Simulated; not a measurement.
**Moving the knobs of a GW run on LiPS3 (C2/m)**

Aim: change settings of a G0W0 run on LiPS3 (C2/m) and see what moves.

Main program and level: unnamed code; G0W0 on PBE, plane waves, PAW; PAW set soft_1.

## 1. The structure

Symmetry: C2/m, No. 12, monoclinic system. The conventional cell has a = 11.116 Å, b = 7.007 Å, c = 6.525 Å, α = 90.00°, β = 125.57°, γ = 90.00°. Nearest to Li lie 4 S at 2.54 to 2.58 Å. P has 4 S at 1.99 to 2.15 Å nearest. S has 2 P at 2.15 Å nearest. S has 1 P at 2.01 Å and 2 Li at 2.58 Å nearest. S has 1 P at 1.99 Å and 2 Li at 2.54 Å nearest. Farther neighbours and most contacts between anions are not listed.

Geometry: measured cell, ions relaxed with PBE. The runs that relaxed it are not among those shown.

## 2. The base run: 2×2×2 mesh, 469 empty bands, screening to 100 eV, PAW set soft_1 files

Now the one-shot GW correction: screening in the RPA, then the self-energy of the levels asked for. This step takes PAW set soft_1 files.

File input.yaml:

```yaml
crystal:
  lattice:
    - [5.5578, -3.5035, 0.0]
    - [5.5578, 3.5035, 0.0]
    - [-3.7957895619, 0.0, 5.3074392707]
  atoms:
    - { symbol: Li, position: [0.7591184309, 0.2408815691, 0.0] }
    - { symbol: Li, position: [0.2408815691, 0.7591184309, 0.0] }
    - { symbol: P, position: [0.1535229576, 0.1535229576, 0.5780140654] }
    - { symbol: P, position: [0.8464770424, 0.8464770424, 0.4219859346] }
    - { symbol: S, position: [0.2240344925, 0.7759655075, 0.5] }
    - { symbol: S, position: [0.7759655075, 0.2240344925, 0.5] }
    - { symbol: S, position: [0.197106774, 0.197106774, 0.3187113102] }
    - { symbol: S, position: [0.802893226, 0.802893226, 0.6812886898] }
    - { symbol: S, position: [0.3227742362, 0.3227742362, 0.940813349] }
    - { symbol: S, position: [0.6772257638, 0.6772257638, 0.059186651] }
kpoints:
  mp_grid: { grid: [2, 2, 2] }
hamiltonian:
  xc: pbe
  pseudopotentials: { kind: paw, paw: { folder: soft_1 } }
scf:
  occupations: { method: fixed }
gw:
  n_empty_bands: 469
  ecut_chi: 100
  qp_bands: [v3, c3]
  qp_kpoints: band_edges
  screening: { model: contour_deformation }
```

Started as:

```
dft run input.yaml --threads 2 --pin off --max-ram 92160MiB --backend cuda --events-out ev --progress --plain --runs-dir out --devices 1 --max-vram 13GiB
```

Numbers of over 12 decimals in the logs are rounded to 6 here.

What it wrote:

```text
GPUs: using 1 of 1 available (devices: 1).
Engine: dft, x86_64-unknown-linux-gnu
Pseudopotentials: kind: paw
Pseudopotential: Li, paw, valence charge 3, recommended cutoff 420 eV (normal), soft_1/Li.paw
Pseudopotential: P, paw, valence charge 5, recommended cutoff 420 eV (normal), soft_1/P.paw
Pseudopotential: S, paw, valence charge 6, recommended cutoff 420 eV (normal), soft_1/S.paw
Functional definition: PBE
  parameter kappa = 0.804
  parameter beta = 0.066725
  exchange = pbe_x(kappa = kappa, mu = beta*pi^2/3)
  correlation = pbe_c(beta = beta)
device memory: the entry about to start is reckoned to put 1.9 GiB on a device that reports 55.5 GiB free (of which the cap on the GPU budget leaves the run 13.0 GiB)
GPU FFT provider: cuFFT
GPU libraries: cuBLAS 13.8.2, cuFFT 12.4.0, cuSOLVER 12.3.4
Crystal: 10 atoms, lattice volume = 206.690 Å³
Basis set: ecut = 420 eV, 3981 PW (Γ)
Bands: 36, of which v1, the nominal top of the filled ones, is band 26 counted from 1 (25 counted from 0)
Symmetry: 4 space group operations
Space group: C2/m (ITA 12), of the structure as read, at distance tolerance 5.9e-5 Å
k-points: 6 of 8
Non-local potential: Li, projectors of the file, l = 0: 3, l = 1: 2, l = 2: 1
Non-local potential: P, projectors of the file, l = 0: 2, l = 1: 2, l = 2: 1
Non-local potential: S, projectors of the file, l = 0: 2, l = 1: 2, l = 2: 1
PAW form: soft (Blöchl's): semilocal exchange-correlation on the pseudo side does not see the compensation charge
PAW one-centre angular grid: Li, 110 points (default); XC on 96 Gauss nodes
PAW one-centre angular grid: P, 110 points (default); XC on 64 Gauss nodes
PAW one-centre angular grid: S, 110 points (default); XC on 64 Gauss nodes
Initial density: superposition of atomic densities (chi_scale 0.1, normalization cell, long waves kept (reshape's long-wave potential 0.03 eV rms))
Initial wavefunctions: pseudopotential atomic-orbital guess
GPU buffer pool allocated for 91125 grid points (all kernels)
GPU transforms: local potential and band sums: pruned to the plane-wave sphere, on 45×45×45
Functional: x = pbe(κ = 0.804, μ = 0.219515), c = pbe(β = 0.066725)
SCF iter   1: F=—  HF=-7340.619630 eV  |F-HF|=—  |Δ(HF+E_count)|=         —  Δρ=4.46e-2  dr2=6.24e0  ethr=3.10e-3  ⟨swp⟩=5.2  Hψ=1047  notcnv=0  defer=42
preconditioner: auto → Resta (q_TF=auto, 2.168 Å⁻¹)  ε∞=4.0  [insulator: Δε(μ)=2.622 eV  Ē_g=10.392 eV  n_scr=34 (ndim 8)  ℏωp=17.9 eV  f_vac=0.000  ε∞_Penn≈4.0]
SCF iter   2: F=—  HF=-7339.077976 eV  |F-HF|=—  |Δ(HF+E_count)|=    1.54e0  Δρ=2.23e-2  dr2=1.25e0  ethr=3.10e-3  ⟨swp⟩=3.0  Hψ=417  notcnv=0  defer=38
SCF iter   3: F=—  HF=-7338.759098 eV  |F-HF|=—  |Δ(HF+E_count)|=   3.19e-1  Δρ=5.22e-3  dr2=8.02e-2  ethr=2.40e-3  ⟨swp⟩=3.7  Hψ=351  notcnv=0  defer=46
[...]
NSCF: frozen V_eff on 1 k-points
device memory: the entry about to start is reckoned to put 0.8 GiB on a device that reports 40.6 GiB free (of which the cap on the GPU budget leaves the run 13.0 GiB)
NSCF: frozen V_eff on 1 k-points
SCF converged after 9 iterations
Free energy (F): -7338.756914 eV
Harris-Foulkes:  -7338.756914 eV  (|F-HF|=7.02e-9)
Internal energy: -7338.756914 eV  (E = F + TS)
E sigma→0 (E₀):  -7338.756914 eV
Fermi energy:    3.829026 eV
--- Per-component energies (eV) ---
  E_band       = -259.818621
  E_kinetic    = 810.510146
  E_local      = -1404.466832  (includes V_loc(G=0)·N_el)
  E_nonlocal   = 230.144024
  E_hartree    = 427.492773
  E_xc         = -698.474842
  E_vxc        = -642.851954  (∫ρ·V_xc dr)
  E_paw        = -4815.158393  (= ΣΔE_a)
  E_vpaw       = -108.139070  (= ΣTr[D̂ρ^β])
  E_aug_tail   = 0.000510  (compensation charges beyond the density's cutoff)
  E_ewald      = -1888.804300
  E_smearing   = -0.000000  (= −TS)
  E_closure    = 0.000000  (closes the sum)
  Σ components = -7338.756914   (vs F -7338.756914, Δ=0.00e0)
--- Band table (eV; the first three rows and the last of 6) ---
  k-point 0: bands = [... 22 lower, 3.0333, 3.3005, 3.3950, 3.8290, 5.9411, 6.4922, 6.7897, 7.6491, ... 6 higher]
  k-point 1: bands = [... 22 lower, 3.0962, 3.1006, 3.1282, 3.1358, 5.5516, 6.4368, 6.5952, 7.7750, ... 6 higher]
  k-point 2: bands = [... 22 lower, 2.7932, 3.0971, 3.2192, 3.3284, 5.7719, 6.7121, 6.9472, 7.6095, ... 6 higher]
  k-point 5: bands = [... 22 lower, 3.0947, 3.1070, 3.1576, 3.3236, 6.2691, 6.5589, 7.3020, 7.6369, ... 6 higher]
--- G₀W₀: contour deformation, 6 samples at zero and on the imaginary axis and 1 off it, 8 q-points, 469 empty bands' worth ---
  eigenvalues of the whole cell's RPA ε∞ on this k-mesh (on a slab, of 1 + 4πα/V) = 4.5917, 4.8908, 6.3286; static W/v taken at q = 0 is 0.191203
  gw.qp_kpoints: band_edges: 6 of 6 stored k-points solved, in 1 pass; an edge of the gap read off the rows below is read off those points alone
    ik  band        ε_KS         Σx   Σc(E_QP)       V_xc       Z   E_QP_lin       E_QP  E_QP is
     0    24      3.3005   -18.1144     2.1222   -15.3003  0.7436     2.5984     2.6086  root
     0    25      3.3950   -17.7771     2.1095   -14.9670  0.7429     2.6835     2.6944  root
     0    26      3.8290   -18.4675     2.2938   -15.4405  0.7443     3.0846     3.0958  root
     0    27      5.9411   -10.1780    -3.9383   -14.7616  0.7508     6.5957     6.5864  root
     0    28      6.4922    -9.1113    -3.8980   -13.6042  0.7627     7.0938     7.0870  root
     0    29      6.7897   -10.2231    -4.3216   -15.3137  0.7598     7.5712     7.5586  root
     1    24      3.1006   -17.8708     2.4926   -14.5900  0.7352     2.2953     2.3124  root
     1    25      3.1282   -17.8922     2.2618   -14.9008  0.7406     2.3863     2.3987  root
[...]
5    26      3.3236   -18.2382     2.4139   -15.0661  0.7407     2.5521     2.5654  root
     5    27      6.2691    -9.8887    -4.1094   -14.6897  0.7490     6.9724     6.9606  root
     5    28      6.5589    -8.8228    -4.0152   -13.4805  0.7678     7.2091     7.2014  root
     5    29      7.3020    -9.2298    -4.1813   -14.0684  0.7515     7.9691     7.9592  root
```

It took 8.9 s on 1 × NVIDIA H100 80GB HBM3 (shared by 6 runs) with 2 threads of AMD EPYC 7R13 (Zen 3), shared host; peak memory 1.4 GiB.

Numbers from this step:

```yaml
bands_summed: 495
rpa_eps_infinity_on_this_mesh_eigenvalues: 4.592, 4.891, 6.329
plane_waves_in_the_screening_matrix: 479
q_points_in_the_mesh: 8
g0w0_gap_on_the_mesh: 3.117 eV
k_of_the_valence_top: 0, 0, 0
k_of_the_conduction_bottom: 0, 0, -0.5
starting_gap_on_the_mesh: 1.723 eV
z_at_the_valence_top: 0.7443
z_at_the_conduction_bottom: 0.7568
least_direct_g0w0_gap_on_the_computed_points: 3.491 eV
```

The gap on the mesh goes from 1.72 eV to 3.12 eV, a correction of +1.39 eV. Between the two edge states, bare exchange in place of the xc potential would open the gap by 7.70 eV, and correlation takes back 6.31 eV.

## 3. Variant: potentials

Other atomic data (norm-conserving) test the pseudisation: the cutoff goes from 420 to 1034.03 eV, with the same valence electrons.

This step: G0W0 on PBE, plane waves, norm-conserving pseudopotentials.

input.yaml: that of step 2 with these lines changed.

```diff
@@ -20,3 +20,3 @@
   xc: pbe
-  pseudopotentials: { kind: paw, paw: { folder: soft_1 } }
+  pseudopotentials: { kind: nc }
 scf:
```

What it wrote:

```text
GPUs: using 1 of 1 available (devices: 1).
[...]
GPU FFT provider: cuFFT
GPU libraries: cuBLAS 13.8.2, cuFFT 12.4.0, cuSOLVER 12.3.4
Crystal: 10 atoms, lattice volume = 206.690 Å³
Basis set: ecut = 1034.032677 eV, 15597 PW (Γ)
Bands: 36, of which v1, the nominal top of the filled ones, is band 26 counted from 1 (25 counted from 0)
[... 1 set-up line left out ...]
[...]
k-points: 6 of 8
[...]
GPU buffer pool allocated for 373248 grid points (all kernels)
[...]
SCF iter   1: F=—  HF=-2574.661477 eV  |F-HF|=—  |Δ(HF+E_count)|=         —  Δρ=4.48e-2  dr2=6.14e0  ethr=3.10e-3  ⟨swp⟩=6.0  Hψ=1010  notcnv=0  defer=43
[...]
SCF iter   9: F=-2572.773774 eV  HF=-2572.773774 eV  |F-HF|=6.73e-9  |Δ(HF+E_count)|=   4.40e-8  Δρ=3.37e-6  dr2=3.20e-8  ethr=1.92e-10  ⟨swp⟩=17.8  Hψ=1494  notcnv=0
SCF 1 converged in 9 iterations: F = -2572.773774 eV  dr2 = 3.20e-8
[...]
0    24      3.3016   -18.1096     2.1297   -15.3040  0.7436     2.6159     2.6257  root
     0    25      3.3968   -17.7620     2.1146   -14.9633  0.7428     2.7024     2.7128  root
     0    26      3.8347   -18.4635     2.3010   -15.4472  0.7444     3.1089     3.1195  root
     0    27      5.9367   -10.2212    -3.9292   -14.8060  0.7507     6.6020     6.5923  root
     0    28      6.4969    -9.1277    -3.8980   -13.6292  0.7627     7.1074     7.1004  root
     0    29      6.7875   -10.2871    -4.3131   -15.3780  0.7597     7.5782     7.5652  root
     1    24      3.1051   -17.8588     2.4978   -14.5886  0.7352     2.3163     2.3328  root
     1    25      3.1307   -17.8848     2.2679   -14.9030  0.7405     2.4049     2.4168  root
[...]
5    26      3.3292   -18.2321     2.4211   -15.0693  0.7407     2.5748     2.5876  root
     5    27      6.2622    -9.9312    -4.1012   -14.7338  0.7489     6.9759     6.9636  root
     5    28      6.5556    -8.8680    -4.0103   -13.5285  0.7677     7.2138     7.2058  root
     5    29      7.3065    -9.2516    -4.1812   -14.0985  0.7513     7.9823     7.9721  root
[key lines of the parts left out:]
SCF converged after 9 iterations
Free energy (F): -2572.773774 eV
Fermi energy:    3.834733 eV
```

It took 54 s on 1 × NVIDIA H100 80GB HBM3 (shared by 6 runs) with 2 threads; peak memory 2.2 GiB; 73 s of CPU time.

The G0W0 gap on the mesh is 3.098 eV.

Against the base:

```csv
setting,base,variant
files,PAW set soft_1,norm-conserving
```

```csv
quantity,variant,base
starting gap on the mesh,1.712,1.723
G0W0 gap on the mesh,3.098,3.117
least direct G0W0 gap on the computed points,3.473,3.491
Z at the valence top,0.744,0.744
Z at the conduction bottom,0.757,0.757
```

## 4. Variant: potentials

This step: G0W0 on PBE, plane waves, PAW.

input.yaml: that of step 3 with these lines changed.

```diff
@@ -20,3 +20,3 @@
   xc: pbe
-  pseudopotentials: { kind: nc }
+  pseudopotentials: { kind: paw, source: dft }
 scf:
```

What it wrote:

```text
GPUs: using 1 of 1 available (devices: 1).
[...]
GPU FFT provider: cuFFT
GPU libraries: cuBLAS 13.8.2, cuFFT 12.4.0, cuSOLVER 12.3.4
Crystal: 10 atoms, lattice volume = 206.690 Å³
Basis set: ecut = 780 eV, 10177 PW (Γ)
Bands: 36, of which v1, the nominal top of the filled ones, is band 26 counted from 1 (25 counted from 0)
[... 1 set-up line left out ...]
[...]
k-points: 6 of 8
[...]
GPU buffer pool allocated for 373248 grid points (all kernels)
[...]
SCF iter   1: F=—  HF=-7340.388721 eV  |F-HF|=—  |Δ(HF+E_count)|=         —  Δρ=4.56e-2  dr2=5.97e0  ethr=3.10e-3  ⟨swp⟩=6.7  Hψ=1089  notcnv=0  defer=42
[...]
SCF iter   9: F=-7338.540439 eV  HF=-7338.540439 eV  |F-HF|=8.31e-9  |Δ(HF+E_count)|=   1.20e-7  Δρ=1.99e-6  dr2=1.05e-8  ethr=1.92e-10  ⟨swp⟩=17.7  Hψ=1374  notcnv=0
SCF 1 converged in 9 iterations: F = -7338.540439 eV  dr2 = 1.05e-8
[...]
0    24      3.3045   -18.1188     2.1298   -15.3066  0.7437     2.6122     2.6221  root
     0    25      3.3989   -17.7804     2.1174   -14.9709  0.7430     2.6963     2.7069  root
     0    26      3.8342   -18.4746     2.3037   -15.4470  0.7445     3.0996     3.1104  root
     0    27      5.9443   -10.2025    -3.9291   -14.7808  0.7509     6.6029     6.5935  root
     0    28      6.4966    -9.1227    -3.8927   -13.6151  0.7628     7.1030     7.0962  root
     0    29      6.7930   -10.2671    -4.3103   -15.3461  0.7598     7.5742     7.5616  root
     1    24      3.1051   -17.8729     2.5002   -14.5928  0.7353     2.3085     2.3252  root
     1    25      3.1323   -17.8952     2.2689   -14.9055  0.7407     2.3996     2.4117  root
[...]
5    26      3.3285   -18.2434     2.4228   -15.0712  0.7408     2.5661     2.5791  root
     5    27      6.2717    -9.9153    -4.1003   -14.7101  0.7490     6.9782     6.9663  root
     5    28      6.5615    -8.8525    -4.0082   -13.5029  0.7678     7.2114     7.2037  root
     5    29      7.3063    -9.2433    -4.1757   -14.0812  0.7515     7.9785     7.9684  root
[key lines of the parts left out:]
SCF converged after 9 iterations
Free energy (F): -7338.540439 eV
Fermi energy:    3.834223 eV
```

It took 29 s on 1 × NVIDIA H100 80GB HBM3 (shared by 6 runs) with 2 threads; peak memory 1.9 GiB; 41 s of CPU time.

The G0W0 gap on the mesh is 3.109 eV.

Against the base:

```csv
setting,base,variant
files,PAW set soft_1,hard PAW
```

```csv
quantity,variant,base
starting gap on the mesh,1.721,1.723
G0W0 gap on the mesh,3.109,3.117
least direct G0W0 gap on the computed points,3.483,3.491
Z at the valence top,0.744,0.744
Z at the conduction bottom,0.757,0.757
```

## 5. Variant: frequency model

A plasmon pole stands in for the full frequency dependence of the screening; this run shows what that costs in accuracy.

This step: G0W0 on PBE, plane waves, PAW; PAW set soft_1.

input.yaml: that of step 4 with these lines changed.

```diff
@@ -20,3 +20,3 @@
   xc: pbe
-  pseudopotentials: { kind: paw, source: dft }
+  pseudopotentials: { kind: paw, paw: { folder: soft_1 } }
 scf:
@@ -28,2 +28,2 @@
   qp_kpoints: band_edges
-  screening: { model: contour_deformation }
+  screening: { model: godby_needs }
```

What it wrote:

```text
GPUs: using 1 of 1 available (devices: 1).
[...]
GPU FFT provider: cuFFT
GPU libraries: cuBLAS 13.8.2, cuFFT 12.4.0, cuSOLVER 12.3.4
Crystal: 10 atoms, lattice volume = 206.690 Å³
Basis set: ecut = 420 eV, 3981 PW (Γ)
Bands: 36, of which v1, the nominal top of the filled ones, is band 26 counted from 1 (25 counted from 0)
[... 1 set-up line left out ...]
[...]
k-points: 6 of 8
[...]
GPU buffer pool allocated for 91125 grid points (all kernels)
[...]
SCF iter   1: F=—  HF=-7340.619630 eV  |F-HF|=—  |Δ(HF+E_count)|=         —  Δρ=4.46e-2  dr2=6.24e0  ethr=3.10e-3  ⟨swp⟩=5.2  Hψ=1047  notcnv=0  defer=42
[...]
SCF iter   9: F=-7338.756914 eV  HF=-7338.756914 eV  |F-HF|=7.02e-9  |Δ(HF+E_count)|=   1.82e-7  Δρ=1.93e-6  dr2=1.12e-8  ethr=1.92e-10  ⟨swp⟩=16.7  Hψ=1257  notcnv=0
SCF 1 converged in 9 iterations: F = -7338.756914 eV  dr2 = 1.12e-8
[...]
0    24      3.3005   -18.1144     2.1521   -15.3003  0.7683     2.6352     2.6385  root
     0    25      3.3950   -17.7771     2.1309   -14.9670  0.7691     2.7121     2.7158  root
     0    26      3.8290   -18.4675     2.3270   -15.4405  0.7675     3.1250     3.1289  root
     0    27      5.9411   -10.1780    -3.8649   -14.7616  0.7773     6.6635     6.6598  root
     0    28      6.4922    -9.1113    -3.8370   -13.6042  0.7844     7.1512     7.1481  root
     0    29      6.7897   -10.2231    -4.2581   -15.3137  0.7820     7.6283     7.6222  root
     1    24      3.1006   -17.8708     2.4976   -14.5900  0.7657     2.3108     2.3175  root
     1    25      3.1282   -17.8922     2.2812   -14.9008  0.7675     2.4148     2.4181  root
[...]
5    26      3.3236   -18.2382     2.4349   -15.0661  0.7666     2.5817     2.5863  root
     5    27      6.2691    -9.8887    -4.0301   -14.6897  0.7768     7.0447     7.0400  root
     5    28      6.5589    -8.8228    -3.9649   -13.4805  0.7882     7.2552     7.2517  root
     5    29      7.3020    -9.2298    -4.0984   -14.0684  0.7784     8.0442     8.0422  root
[key lines of the parts left out:]
SCF converged after 9 iterations
Free energy (F): -7338.756914 eV
Fermi energy:    3.829026 eV
```

Elapsed: 30 s, on 1 × NVIDIA H100 80GB HBM3 (shared by 6 runs) with 2 threads; peak memory 1.5 GiB; 41 s of CPU time.

The G0W0 gap on the mesh is 3.144 eV.

Against the base:

```csv
setting,base,variant
frequency model,contour deformation,plasmon pole
```

```csv
quantity,variant,base
starting gap on the mesh,1.723,1.723
G0W0 gap on the mesh,3.144,3.117
least direct G0W0 gap on the computed points,3.531,3.491
Z at the valence top,0.768,0.744
Z at the conduction bottom,0.780,0.757
```

## 6. Summary of results

| Item | Value |
| --- | --- |
| base | 3.12 eV, 8.9 s |
| potentials | 3.10 eV, 54 s |
| potentials | 3.11 eV, 29 s |
| frequency model | 3.14 eV, 30 s |

**Reading.** Potentials: the gap moves by −0.02 eV and the time by a factor of 6.0 (the plane-wave cutoff goes from 420 to 1034.03 eV). Potentials: the gap moves by −0.01 eV and the time by a factor of 3.3 (the plane-wave cutoff goes from 420 to 780 eV). Frequency model: the gap moves by +0.03 eV and the time by a factor of 3.4. All runs here use a coarse mesh and modest cutoffs; they test settings and are not final values. The 2×2×2 mesh is coarse for this cell (its supercell is 13 Å along the shortest edge). The RPA ε∞ on it, from the PBE start, is 4.59, 4.89 and 6.33; such meshes misread the long-range screening, most where the gap is narrow.

[Paths, hosts, dates, memory and timing lines, banners, echoed tables and standing remarks are left out of the program output.]

[Logs are printed without paths, hosts, clocks, repeated set-up lines and the standing remarks that a program may print on its own settings, such as how far it seeks lower states.]

[Runs of the session that timed out or met a known fault of the program may be left out.]

[Cells called generated may have been cut or substituted from an entry of the Crystallography Open Database or the Materials Project.]

[Hosts, paths, dates, database ids (printed as entryN), source tags and the programs' standing remarks are cut or masked in the printed files.]
